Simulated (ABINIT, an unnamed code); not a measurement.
# YB6 (Pm-3m): zone-centre phonons, part 3 of 3

Aim: the zone-centre modes of YB6 (Pm-3m).

ABINIT 10.8.3; DFT LDA, scalar-relativistic, plane waves, JTH PAW pseudopotentials.

So far. Step 3 (Ground state): The cell stands at -0.23 GPa: the relaxation ran with a smoothed and higher cutoff, and the difference is a stress of the finite basis. Step 4 (Zone-centre response): The acoustic modes at Γ come out as far as 4.7 cm⁻¹ from zero, where they should vanish, a small numerical error. The relaxed cell has a = 4.042 Å (conventional setting).

The database entry behind the starting cell differs from later determinations by our own check (about 0.3 % long, ideal inner coordinate), so it need not match the best structure at ambient conditions.

### 5. Zone-centre analysis (continued)

No LO-TO term; unit eigenvectors of the mass-weighted matrix, from anaddb's displacements. The modes at Γ (shares of kinetic energy by element, %):

```csv
mode,frequency (cm⁻¹),symmetry,Y %,B %
1,0.0,acoustic,58,42
2,0.0,acoustic,58,42
3,0.0,acoustic,58,42
4,109.0,T1u,42,58
5,109.0,T1u,42,58
6,109.0,T1u,42,58
7,532.7,T2u,0,100
8,532.7,T2u,0,100
9,532.7,T2u,0,100
10,556.5,T1g,0,100
11,556.5,T1g,0,100
12,556.5,T1g,0,100
13,736.0,T2g,0,100
14,736.0,T2g,0,100
15,736.0,T2g,0,100
16,901.4,T1u,0,100
17,901.4,T1u,0,100
18,901.4,T1u,0,100
19,1228.1,Eg,0,100
20,1228.1,Eg,0,100
21,1392.8,A1g,0,100
```

Displacements in mode 5 (109.0 cm⁻¹), the largest set to 1:
```
Y1   0.00 -0.71  0.00
B2   0.00  0.96  0.00
B3   0.00  1.00  0.00
B4   0.00  0.96  0.00
B5   0.00  1.00  0.00
B6   0.00  0.96  0.00
B7   0.00  0.96  0.00
```

Displacements in mode 17 (901.4 cm⁻¹), the largest set to 1:
```
Y1   0.00  0.01  0.00
B2   0.00 -0.51  0.00
B3   0.00  1.00  0.00
B4   0.00 -0.51  0.00
B5   0.00  1.00  0.00
B6   0.00 -0.51  0.00
B7   0.00 -0.51  0.00
```

The rule moves no optical mode by more than 0.2 cm⁻¹.

### 6. Sum rules set otherwise (asr 0)

Without the rule the raw error of the acoustic modes shows.

File anaddb.abi:

```
ddb_filepath "gamma_DDB"
output_file "anaddb.abo"
outdata_prefix "anaddb"
asr 0
chneut 0
enunit 2
eivec 1
nph1l 1
qph1l 0.0 0.0 0.0 1.0
```

File mrgddb.in:

```
gamma_DDB
merged
1
dfpt_gammao_DDB
```

Run with:

```bash
$ mrgddb < mrgddb.in > mrgddb.log
$ OMP_NUM_THREADS=1 anaddb anaddb.abi > anaddb.log
```

anaddb.abo, the main output file:

```text
[banners, grids, parts of the stress and lines that vanish by symmetry left out]
-outvars_anaddb: echo values of input variables ----------------------

 Miscellaneous information :
[...]
Phonon wavevector (reduced coordinates) :  0.00000  0.00000  0.00000
 Phonon energies in Hartree :
[...]
Phonon energies in meV     :
-  5.761887E-01  5.761887E-01  5.761887E-01  1.352665E+01  1.352665E+01
-  1.352665E+01  6.604525E+01  6.604525E+01  6.604525E+01  6.898802E+01
-  6.898802E+01  6.898802E+01  9.124810E+01  9.124810E+01  9.124810E+01
-  1.117666E+02  1.117666E+02  1.117666E+02  1.522710E+02  1.522710E+02
-  1.726949E+02
 Phonon frequencies in cm-1    :
-  4.647275E+00  4.647275E+00  4.647275E+00  1.090998E+02  1.090998E+02
-  1.090998E+02  5.326909E+02  5.326909E+02  5.326909E+02  5.564259E+02
-  5.564259E+02  5.564259E+02  7.359655E+02  7.359655E+02  7.359655E+02
-  9.014584E+02  9.014584E+02  9.014584E+02  1.228148E+03  1.228148E+03
-  1.392879E+03
 Phonon frequencies in Thz     :
-  1.393218E-01  1.393218E-01  1.393218E-01  3.270728E+00  3.270728E+00
-  3.270728E+00  1.596967E+01  1.596967E+01  1.596967E+01  1.668123E+01
-  1.668123E+01  1.668123E+01  2.206369E+01  2.206369E+01  2.206369E+01
-  2.702504E+01  2.702504E+01  2.702504E+01  3.681896E+01  3.681896E+01
-  4.175745E+01
 Phonon energies in Kelvin  :
-  6.686392E+00  6.686392E+00  6.686392E+00  1.569702E+02  1.569702E+02
-  1.569702E+02  7.664233E+02  7.664233E+02  7.664233E+02  8.005727E+02
-  8.005727E+02  8.005727E+02  1.058890E+03  1.058890E+03  1.058890E+03
-  1.296998E+03  1.296998E+03  1.296998E+03  1.767031E+03  1.767031E+03
-  2.004042E+03
[...]
-  1  0.00000000E+00  0.00000000E+00 -1.88881412E-03
-     0.00000000E+00  0.00000000E+00  0.00000000E+00
-  2  0.00000000E+00  0.00000000E+00 -1.88889265E-03
-     0.00000000E+00  0.00000000E+00  0.00000000E+00
-  3  0.00000000E+00  0.00000000E+00 -1.88889265E-03
-     0.00000000E+00  0.00000000E+00  0.00000000E+00
-  4  0.00000000E+00  0.00000000E+00 -1.88889265E-03
-     0.00000000E+00  0.00000000E+00  0.00000000E+00
-  5  0.00000000E+00  0.00000000E+00 -1.88889265E-03
-     0.00000000E+00  0.00000000E+00  0.00000000E+00
-  6  0.00000000E+00  0.00000000E+00 -1.88841911E-03
-     0.00000000E+00  0.00000000E+00  0.00000000E+00
-  7  0.00000000E+00  0.00000000E+00 -1.88841911E-03
-     0.00000000E+00  0.00000000E+00  0.00000000E+00
[...]
-  1  3.39287253E-07 -1.88881409E-03  0.00000000E+00
-     0.00000000E+00  0.00000000E+00  0.00000000E+00
-  2  3.39216297E-07 -1.88889262E-03  0.00000000E+00
-     0.00000000E+00  0.00000000E+00  0.00000000E+00
-  3  3.39301358E-07 -1.88841908E-03  0.00000000E+00
-     0.00000000E+00  0.00000000E+00  0.00000000E+00
-  4  3.39216297E-07 -1.88889262E-03  0.00000000E+00
-     0.00000000E+00  0.00000000E+00  0.00000000E+00
-  5  3.39301358E-07 -1.88841908E-03  0.00000000E+00
-     0.00000000E+00  0.00000000E+00  0.00000000E+00
-  6  3.39301358E-07 -1.88889262E-03  0.00000000E+00
-     0.00000000E+00  0.00000000E+00  0.00000000E+00
-  7  3.39301358E-07 -1.88889262E-03  0.00000000E+00
-     0.00000000E+00  0.00000000E+00  0.00000000E+00
[...]
-  5 -1.18557072E-07  0.00000000E+00 -4.22827703E-07
-     0.00000000E+00  0.00000000E+00  0.00000000E+00
-  6 -3.56169738E-03  4.22827703E-07  0.00000000E+00
-     0.00000000E+00  0.00000000E+00  0.00000000E+00
-  7  3.56169738E-03 -4.22827703E-07  0.00000000E+00
-     0.00000000E+00  0.00000000E+00  0.00000000E+00
[...]
-  1  0.00000000E+00  0.00000000E+00  0.00000000E+00
-     0.00000000E+00  0.00000000E+00  0.00000000E+00
-  2  0.00000000E+00  3.56169740E-03  1.18540121E-07
-     0.00000000E+00  0.00000000E+00  0.00000000E+00
-  3  3.56169740E-03  0.00000000E+00 -1.42793889E-07
-     0.00000000E+00  0.00000000E+00  0.00000000E+00
[...]
-  6  0.00000000E+00  0.00000000E+00 -1.21923650E-03
-     0.00000000E+00  0.00000000E+00  0.00000000E+00
-  7  0.00000000E+00  0.00000000E+00  1.21923650E-03
-     0.00000000E+00  0.00000000E+00  0.00000000E+00
[...]
1.0  1.0  1.0  1.0  1.0  1.0  1.0  1.0  1.0  1.0  1.0  1.0  1.0  1.0  1.0  1.0
  1.0  1.0  1.0  1.0  1.0  1.0  1.0  1.0  1.0  1.0  1.0  1.0  1.0  1.0  1.0  1.0
-
```

Read from the output:

```
lowest optical zone-centre mode : 109.1 cm⁻¹
```

Zone-centre frequencies as printed; negative means imaginary. Modes:

```csv
mode,frequency (cm⁻¹)
1,4.65
2,4.65
3,4.65
4,109.1
5,109.1
6,109.1
7,532.7
8,532.7
9,532.7
10,556.4
11,556.4
12,556.4
13,736
14,736
15,736
16,901.5
17,901.5
18,901.5
19,1228
20,1228
21,1393
```

### 7. Summary of results

```json
{
 "space group after relaxation": "Pm-3m",
 "volume per atom": "9.43 Å³",
 "highest optical zone-centre mode (no LO-TO term)": "1393 cm⁻¹",
 "lowest optical zone-centre mode": "109.0 cm⁻¹",
 "imaginary optical modes at the zone centre (no q mesh in this session)": "none"
}
```

**Reading.** At the LDA level the optical modes of YB6 (Pm-3m) at the zone centre run from 109 to 1393 cm⁻¹. These are harmonic frequencies at zero temperature: anharmonic shifts and linewidths and thermal expansion are left out. In a metal the frequencies hang on the k mesh and the smearing, most of all near Kohn anomalies. The runs are without spin polarisation, although the cell has an odd electron count or an open d or f shell, so a magnetic state was not tested.

[Host names and launcher messages were left out of these logs when they were recorded.]

[Logs are printed without paths, hosts, clocks, repeated set-up lines and the standing remarks that a program may print on its own settings, such as how far it seeks lower states.]

[Hosts, paths, dates, database ids (printed as entryN), source tags and the programs' standing remarks are cut or masked in the printed files.]
